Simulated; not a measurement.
# Monolayer GeS, strain -1 %: surface electronic structure, part 2 of 2

How far below the vacuum do the levels of monolayer GeS, strain -1 % lie, and where along the normal do they sit?

DFT, PBEsol, plane-wave PAW, scalar-relativistic; PAW set soft_1.

So far: The starting structure; The crystal that the slab is cut from; Relaxing the atoms; Bands by layer.

## 4. Bands by layer (continued)

From the valence-band maximum. Table of planar mean, electrostatic potential by z:

z (Å), planar mean, electrostatic potential (eV) and a bar from the least value:
```
      0.0       4.77 ##############################
      0.5       4.77 ##############################
      1.0       4.77 ##############################
      1.5       4.77 ##############################
      2.0       4.77 ##############################
      2.5       4.77 ##############################
      3.0       4.77 ##############################
      3.5       4.77 ##############################
      4.0       4.77 ##############################
      4.5       4.76 ##############################
      5.0       4.75 ##############################
      5.5       4.68 ##############################
      6.0       4.36 #############################
      6.5       2.96 ##########################
      7.0      -2.43 ##############
      7.5      -8.57 #
      8.0      -8.11 ##
      8.5      -0.83 ##################
      9.0       1.02 ######################
      9.5      -6.09 #######
     10.0      -9.12 
     10.5      -5.17 #########
     11.0       1.60 #######################
     11.5       4.07 ############################
     12.0       4.61 ##############################
     12.5       4.73 ##############################
     13.0       4.76 ##############################
     13.5       4.77 ##############################
     14.0       4.77 ##############################
     14.5       4.77 ##############################
     15.0       4.77 ##############################
     15.5       4.77 ##############################
     16.0       4.77 ##############################
     16.5       4.77 ##############################
     17.0       4.77 ##############################
     17.5       4.77 ##############################
```

Shapes are the site's partial DOS without matrix elements, which overweights lines from ligand s bands. Table of intensity by emission energy less the core level's binding energy, zero at the valence-band maximum; read off at these points; 7 of 10 lines; values in % of the unpolarised maximum:

| emission energy less the core level's binding energy (eV) | Ge K-beta valence | Ge K-beta valence, E along x | Ge K-beta valence, E along y | Ge K-beta valence, E along z | Ge L3-N1 | S K-beta | S K-beta, E along x |
| --- | --- | --- | --- | --- | --- | --- | --- |
| -26.0 | 0.805 | 0.803 | 0.821 | 0.792 | 0.302 | 0.206 | 0.205 |
| -25.0 | 0.930 | 0.935 | 0.947 | 0.908 | 0.344 | 0.345 | 0.344 |
| -24.0 | 1.06 | 1.07 | 1.08 | 1.04 | 0.396 | 0.448 | 0.445 |
| -23.0 | 1.20 | 1.20 | 1.22 | 1.17 | 0.456 | 0.308 | 0.306 |
| -22.0 | 1.37 | 1.37 | 1.40 | 1.34 | 0.536 | 0.253 | 0.252 |
| -21.0 | 1.63 | 1.63 | 1.66 | 1.59 | 0.643 | 0.256 | 0.255 |
| -20.0 | 1.98 | 1.99 | 2.02 | 1.94 | 0.792 | 0.279 | 0.279 |
| -19.0 | 2.51 | 2.52 | 2.56 | 2.46 | 1.01 | 0.318 | 0.317 |
| -18.0 | 3.34 | 3.34 | 3.40 | 3.27 | 1.36 | 0.373 | 0.371 |
| -17.0 | 4.76 | 4.74 | 4.84 | 4.70 | 2.01 | 0.455 | 0.451 |
| -16.0 | 7.54 | 7.44 | 7.65 | 7.52 | 3.50 | 0.596 | 0.583 |
| -15.0 | 13.4 | 13.2 | 13.6 | 13.4 | 8.19 | 0.948 | 0.893 |
| -14.0 | 23.2 | 23.5 | 23.8 | 22.2 | 16.7 | 1.76 | 1.66 |
| -13.0 | 30.1 | 32.6 | 30.2 | 27.4 | 18.0 | 2.21 | 2.16 |
| -12.0 | 24.6 | 27.8 | 23.7 | 22.3 | 11.7 | 1.87 | 1.85 |
| -11.0 | 15.4 | 17.1 | 15.0 | 14.0 | 8.81 | 2.04 | 2.12 |
| -10.0 | 12.0 | 12.9 | 12.3 | 10.8 | 14.1 | 3.49 | 3.73 |
| -9.0 | 13.4 | 14.0 | 14.6 | 11.6 | 42.6 | 10.3 | 11.3 |
| -8.0 | 17.9 | 18.8 | 20.0 | 14.9 | 99.0 | 26.5 | 28.6 |
| -7.0 | 22.8 | 24.2 | 25.5 | 18.9 | 65.3 | 19.9 | 21.0 |
| -6.0 | 34.9 | 38.3 | 38.8 | 27.5 | 33.3 | 17.7 | 17.8 |
| -5.0 | 63.0 | 70.5 | 68.1 | 50.4 | 21.8 | 38.3 | 42.4 |
| -4.0 | 93.3 | 99.1 | 94.6 | 86.3 | 19.7 | 79.3 | 75.9 |
| -3.4 | 99.9 | 104 | 99.2 | 96.7 | 17.3 | 92.3 | 86.1 |
| -3.3 | 100.0 | 103 | 99.2 | 97.3 | 17.0 | 93.1 | 87.2 |
| -3.0 | 98.9 | 100 | 98.4 | 98.1 | 16.3 | 96.2 | 90.9 |
| -2.0 | 91.0 | 75.1 | 92.8 | 105 | 24.8 | 88.8 | 91.9 |
| -1.1 | 83.2 | 48.8 | 84.7 | 116 | 44.6 | 70.6 | 71.0 |
| -1.0 | 81.4 | 46.2 | 82.6 | 115 | 45.1 | 69.3 | 67.1 |
| 0.0 | 50.4 | 25.0 | 49.2 | 77.0 | 23.8 | 33.2 | 21.0 |
| 1.0 | 23.7 | 13.3 | 23.2 | 34.6 | 6.00 | 7.22 | 5.60 |

Sums over each group's atoms; left-over states aren't shared out by site. Site centres, by row:

| group | element | shell | occupied states | centre of occupied part (eV) | centre up to the window's top (eV) |
| --- | --- | --- | --- | --- | --- |
| layer 1 | Ge | 4s | 1.843 | -6.649 | -6.105 |
| layer 1 | Ge | 4p | 1.946 | -4.635 | 0.3322 |
| layer 1 | Ge | 3d | 9.998 | -24.2 | -24.19 |
| layer 1 | S | 3s | 1.714 | -11.69 | -9.916 |
| layer 1 | S | 3p | 4.403 | -3.392 | -1.99 |
| layer 2 | S | 3s | 1.714 | -11.69 | -9.916 |
| layer 2 | S | 3p | 4.403 | -3.392 | -1.99 |
| layer 2 | Ge | 4s | 1.843 | -6.649 | -6.105 |
| layer 2 | Ge | 4p | 1.946 | -4.635 | 0.3322 |
| layer 2 | Ge | 3d | 9.998 | -24.2 | -24.19 |

Recipe: projected DOS times atomic cross section and asymmetry factor (unpolarised light, 60° from the beam), occupied states only, Fermi edge at 300 K, a Lorentzian width of 0.2 eV growing by 0.05 eV per eV of binding energy, and a resolution of 0.45 eV. Each atom is damped by exp[−depth/(λ cos θ)], θ = 45° from the normal, λ from the universal curve. Curves are cut 10 eV under the photon energy, above any shell that the free atom's threshold puts out of reach, or at the lower edge of the window: 11.2 eV at 21.2 eV, 26.2 eV at 40.8 eV, 26.2 eV at 60 eV, 26.2 eV at 1486.7 eV and 26.2 eV at 5950 eV. Matrix elements of the solid and inelastic losses aren't modelled, nor non-dipole terms, which matter above 3 keV.

Share of each shell in the spectrum's area (%), by photon energy:

| shell | 21.2 eV | 40.8 eV | 60 eV | 1486.7 eV | 5950 eV |
| --- | --- | --- | --- | --- | --- |
| Ge 4s | 0.1 | 5.4 | 2.7 | 6.1 | 31.2 |
| Ge 4p | 20.2 | 4.4 | 0.8 | 3.1 | 6.4 |
| Ge 3d | 0.0 | 57.3 | 75.6 | 78.5 | 36.0 |
| S 3s | 0.0 | 13.1 | 6.4 | 7.5 | 22.5 |
| S 3p | 79.7 | 19.7 | 14.6 | 4.8 | 4.0 |

Regions along c: top from 10.1 to 14.1 Å, middle from 8.2 to 9.4 Å. The top region's edge passes close to a layer, so the weights are only a guide.

States with weight above 0.08 nearest the zero at X of the zone, within the window kept, -7.3 to 3.9 eV (levels that the program groups as degenerate share a row):

| E (eV) | weight, total | weight, top | weight, middle |
| --- | --- | --- | --- |
| -3.30 | 2.00 | 0.42 | 0.57 |
| -2.40 | 2.00 | 0.44 | 0.47 |
| -1.06 | 2.00 | 0.55 | 0.38 |
| 1.69 | 2.00 | 0.55 | 0.25 |
| 2.46 | 2.00 | 0.50 | 0.29 |
| 3.72 | 2.00 | 0.60 | 0.28 |

States with weight above 0.08 nearest the zero at Γ of the zone, within the window kept, -7.3 to 3.9 eV (levels that the program groups as degenerate share a row):

| E (eV) | weight, total | weight, top | weight, middle |
| --- | --- | --- | --- |
| -4.96 | 1.00 | 0.28 | 0.22 |
| -4.38 | 1.00 | 0.32 | 0.17 |
| -3.91 | 1.00 | 0.18 | 0.25 |
| -3.13 | 1.00 | 0.17 | 0.22 |
| -1.93 | 1.00 | 0.27 | 0.09 |
| -1.66 | 1.00 | 0.23 | 0.10 |
| -0.16 | 1.00 | 0.33 | 0.21 |
| 1.58 | 1.00 | 0.33 | 0.14 |
| 2.84 | 1.00 | 0.19 | 0.25 |
| 3.72 | 1.00 | 0.24 | 0.16 |

States with weight above 0.08 nearest the zero at Y of the zone, within the window kept, -7.3 to 3.9 eV (levels that the program groups as degenerate share a row):

| E (eV) | weight, total | weight, top | weight, middle |
| --- | --- | --- | --- |
| -2.81 | 2.00 | 0.59 | 0.57 |
| -2.08 | 2.00 | 0.37 | 0.36 |
| -0.33 | 2.00 | 0.43 | 0.46 |
| 2.31 | 2.00 | 0.56 | 0.22 |
| 3.49 | 2.00 | 0.49 | 0.28 |
| 3.59 | 2.00 | 0.60 | 0.28 |

States with weight above 0.08 nearest the zero at S of the zone, within the window kept, -7.3 to 3.9 eV (levels that the program groups as degenerate share a row):

| E (eV) | weight, total | weight, top | weight, middle |
| --- | --- | --- | --- |
| -4.82 | 2.00 | 0.42 | 0.45 |
| -3.95 | 2.00 | 0.49 | 0.32 |
| -1.51 | 2.00 | 0.67 | 0.38 |
| 3.52 | 2.00 | 0.59 | 0.43 |

The largest force component on a free atom is 0.044 eV/Å, a little over the usual target of 0.03 eV/Å.

## 5. Results

```
ionisation potential          : 4.77 eV
electron affinity (Kohn–Sham) : 3.50 eV
```

The valence top of monolayer GeS, strain -1 % lies 4.77 eV below the vacuum and the lowest empty level 3.50 eV. The gap on the path is indirect, from a point between Γ and Y to a point between X and Γ. The scalar-relativistic gap is 0.21 eV wider than in the crystal as given, the usual direction, since the bands that disperse along the stacking narrow in few sheets; relaxation of the sheet may add to it. At 21.2 eV the valence spectrum has its highest listed peaks within 10.8 eV at 1.1 eV (S 3p), 2.6 eV (S 3p), 3.7 eV (S 3p) and 8.0 eV (S 3p). At 1486.7 eV the valence spectrum has its highest listed peaks within 13 eV at 1.0 eV (mixed, Ge 4s leading), 2.6 eV (S 3p), 3.7 eV (mixed, S 3p leading), 8.0 eV (Ge 4s) and 12.7 eV (S 3s), and the deeper Ge 3d line at 24.2 eV is higher still (without the spin–orbit splitting that a measurement shows). The shell named is the one with most of the intensity, cross sections included, not always the one with most states there. In the main run, from 1486.7 eV towards hard X-rays the Ge 4s share grows by 25 points, as its cross section falls more slowly with photon energy than those of the shells it gains on. The strain counts from the parent's lattice, not from this functional's own. Where the k-mesh misses a band edge that the path finds, ionisation potential and affinity are moved to the path's edges (step: bands). Semilocal functionals put filled localised shells such as Ge 3d too near the top of the filled states. The affinity uses the Kohn–Sham gap, which is too small, so the true affinity is lower and the true ionisation potential usually higher.

Measured cost of the runs behind these results (GeS, cutoff 420 eV), all on 4 threads of Intel Xeon 6975P-C (Granite Rapids), shared host:

| run | level | atoms | k-mesh | dense mesh | wall time |
| --- | --- | --- | --- | --- | --- |
| SCF and DOS | PBEsol | 8 | 4×8×6 | 4×12×10 | 10 s |
| relaxation of atoms | PBEsol+D3(BJ) | 4 | 6×6×1 | – | 4.6 s |
| SCF, states at listed k-points and DOS | PBEsol | 4 | 8×6×1 | – | 5.8 s |

[Logs are printed without paths, hosts, clocks, repeated set-up lines and the standing remarks that a program may print on its own settings, such as how far it seeks lower states.]

[Hosts, paths, dates, database ids (printed as entryN), source tags and the programs' standing remarks are cut or masked in the printed files.]

[Maps of the electrostatic potential energy from the program leave out the sawtooth potential of an applied field or a dipole correction, so their vacuum need not be flat; work functions include it.]
